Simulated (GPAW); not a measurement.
## SrMg2Sb2 (P-3m1): G0W0 on several meshes in GPAW

How does the mesh move the gap of SrMg2Sb2 (P-3m1)?

Calculated with GPAW 26.7.0; LDA and many-body steps on it, plane waves.

Most raw output is cut from this account.

## Step 1: Starting point

Symmetry: P-3m1, No. 164, trigonal system. Conventional cell: a = 4.700 Å, b = 4.700 Å, c = 7.830 Å, α = 90.00°, β = 90.00°, γ = 120.00°. Nearest to Sr lie 6 Sb at 3.38 Å. Nearest to Mg lie 4 Sb at 2.86 to 2.91 Å. Nearest to Sb lie 4 Mg at 2.86 to 2.91 Å and 3 Sr at 3.38 Å. Farther neighbours are not listed.

Structure file:

```xyz
5
Lattice="4.7000 0.0000 0.0000 -2.3500 4.0703 0.0000 0.0000 0.0000 7.8300" Properties=species:S:1:pos:R:3 pbc="T T T"
Sr    0.0000    0.0000    0.0000
Mg    0.0000    2.7135    4.9219
Mg    2.3500    1.3568    2.9081
Sb    0.0000    2.7135    2.0131
Sb    2.3500    1.3568    5.8169
```

The cell and positions come from the Crystallography Open Database and are kept as given unless a step says otherwise. Spin-orbit coupling is left out unless a step names it.

## Step 2: Empty states on the mesh, 3×3×2 mesh, 253 bands

This step: GPAW 26.7.0; DFT, LDA, plane waves, PAW.

The sums over transitions need many empty states on a uniform mesh; this step solves for them.

File run.py:

```python
import json
import numpy as np
from gpaw.mpi import world
from gpaw import GPAW

calc = GPAW('gs.gpw').fixed_density(kpts={'size': (3, 3, 2), 'gamma': True},
    parallel={'domain': 1, 'band': 1},
    txt='nscf.txt')
calc.diagonalize_full_hamiltonian(nbands=253)
calc.write('full.gpw', mode='all')
res = {}
kpts = calc.get_ibz_k_points()
res['kpts'] = kpts
res['eigenvalues'] = [calc.get_eigenvalues(kpt=k) for k in range(len(kpts))]
res['n_electrons'] = calc.get_number_of_electrons()

if world.rank == 0:
    with open('result.json', 'w') as f:
        json.dump(res, f, default=lambda x: x.tolist())
```

Command:

```bash
> mpirun -n 4 gpaw python run.py
```

Elapsed: 83 s, on 4 MPI ranks of Arm Neoverse V1, shared host; peak memory 3.5 GiB.

This step gave:

* gap: 1.225 eV
* k of the valence top: 0, 0, 0
* k of the conduction bottom: 0.3333, 0, 0
* least direct gap: 1.535 eV
* k points computed: 6
* lowest point of the top converged band, above the valence top: 65.5748 eV

On this mesh the gap is 1.225 eV.

## Step 3: 3×3×2

Now the one-shot GW correction: screening in the RPA, then the self-energy of the levels asked for.

This step: G0W0 on LDA, plane waves, PAW.

File run.py:

```python
import json
import numpy as np
from gpaw.mpi import world
from gpaw.response.g0w0 import G0W0

gw = G0W0('full.gpw',
    filename='gw',
    kpts=[0, 2],
    bands=(28, 32),
    ecut=48,
    nbands=113,
    integrate_gamma='WS',
    ppa=True)
gw.calculate()
res = {mode: {k: v for k, v in r.items() if k != 'sigma_eskwn'}
       for mode, r in gw.all_results.items()}

if world.rank == 0:
    with open('result.json', 'w') as f:
        json.dump(res, f, default=lambda x: x.tolist())
```

Command:

```bash
> mpirun -n 4 gpaw python run.py
```

Elapsed: 25 s, on 4 MPI ranks; peak memory 1.5 GiB; 99 s of CPU time.

This step gave:

| Property | Result |
| --- | --- |
| G0W0 gap on the points computed | 1.670 eV |
| least direct G0W0 gap on the computed points | 2.123 eV |
| Z at the valence top | 0.7860 |
| Z at the conduction bottom | 0.7940 |
| starting gap on the mesh | 1.225 eV |
| k of the valence top | 0, 0, 0 |
| k of the conduction bottom | 0.3333, 0, 0 |

The gap on the mesh goes from 1.22 eV to 1.67 eV, a correction of +0.45 eV.

## Step 4: Empty states on the mesh, 3×3×1 mesh, 123 bands

This step: DFT, LDA, plane waves, PAW.

File run.py:

```python
import json
import numpy as np
from gpaw.mpi import world
from gpaw import GPAW

calc = GPAW('gs.gpw').fixed_density(kpts={'size': (3, 3, 1), 'gamma': True},
    nbands=143,
    convergence={'bands': 123},
    txt='nscf.txt')
calc.write('full.gpw', mode='all')
res = {}
kpts = calc.get_ibz_k_points()
res['kpts'] = kpts
res['eigenvalues'] = [calc.get_eigenvalues(kpt=k) for k in range(len(kpts))]
res['n_electrons'] = calc.get_number_of_electrons()

if world.rank == 0:
    with open('result.json', 'w') as f:
        json.dump(res, f, default=lambda x: x.tolist())
```

Command:

```bash
> mpirun -n 4 gpaw python run.py
```

Wall time 16 s (4 MPI ranks); peak memory 0.73 GiB.

Numbers from this step:

| Quantity | Value |
| --- | --- |
| gap | 1.225 eV |
| k of the valence top | 0, 0, 0 |
| k of the conduction bottom | 0.3333, 0, 0 |
| least direct gap | 1.535 eV |
| k points computed | 3 |
| lowest point of the top converged band, above the valence top | 34.78 eV |

On this mesh the gap is 1.225 eV.

## Step 5: 3×3×1

This step: G0W0 on LDA, plane waves, PAW.

File run.py:

```python
import json
import numpy as np
from gpaw.mpi import world
from gpaw.response.g0w0 import G0W0

gw = G0W0('full.gpw',
    filename='gw',
    kpts=[0, 1],
    bands=(28, 32),
    ecut=48,
    nbands=113,
    integrate_gamma='WS',
    ppa=True)
gw.calculate()
res = {mode: {k: v for k, v in r.items() if k != 'sigma_eskwn'}
       for mode, r in gw.all_results.items()}

if world.rank == 0:
    with open('result.json', 'w') as f:
        json.dump(res, f, default=lambda x: x.tolist())
```

Command:

```bash
> mpirun -n 4 gpaw python run.py
```

The job ended after 12 s (4 MPI ranks; peak memory 1.5 GiB).

Numbers from this step:

* G0W0 gap on the points computed: 1.615 eV
* least direct G0W0 gap on the computed points: 2.047 eV
* Z at the valence top: 0.7829
* Z at the conduction bottom: 0.7911
* starting gap on the mesh: 1.225 eV
* k of the valence top: 0, 0, 0
* k of the conduction bottom: 0.3333, 0, 0

Against G0W0 in GPAW (3×3×2 mesh, 113 bands, screening to 48 eV, Godby-Needs plasmon pole), the gap moves by −0.055 eV.

## Step 6: The runs together

Times are wall times on 4 MPI ranks of Arm Neoverse V1, shared host, good to a factor of about two.

```
  run   mesh  bands  screening cutoff (eV)  DFT gap (eV)  gap on the mesh (eV)  direct (eV)  time
3×3×2  3×3×2    113                     48         1.225                 1.670        2.123  25 s
3×3×1  3×3×1    113                     48         1.225                 1.615        2.047  12 s
```

## Step 7: Summary of results

```
3×3×2        : 1.670 eV
3×3×1        : 1.615 eV
known limits : not at the basis limit; no spin-orbit coupling; coarse k mesh
```

3×3×1: −0.055 eV against 3×3×2. Bands and cutoff are finite, so the gap is not at the basis limit. The miss can reach some tenths of an eV and take either sign; the mesh is an error of its own. These stock PAW sets were not made for GW. In the G0W0 runs levels were corrected at 2 k points alone, so a gap called «on the mesh» is the least over those, and an edge elsewhere would be missed. A denser mesh or path gives a starting gap of 0.94 eV: the GW mesh misses a band edge, so its gaps are not the fundamental one. The 3×3×2 mesh is coarse for this cell, which bears on the long-range parts of exchange and screening. Mesh or cutoff lie under what a gap needs, so these runs test behaviour and cost; their gaps are not to be quoted. The many-body steps are scalar-relativistic: spin-orbit coupling is not in them.

[Paths, hosts, dates, memory and timing lines, banners, echoed tables and standing remarks are left out of the program output.]

[Logs are printed without paths, hosts, clocks, repeated set-up lines and the standing remarks that a program may print on its own settings, such as how far it seeks lower states.]

[Runs of the session that timed out or met a known fault of the program may be left out.]

[Hosts, paths, dates, database ids (printed as entryN), source tags and the programs' standing remarks are cut or masked in the printed files.]
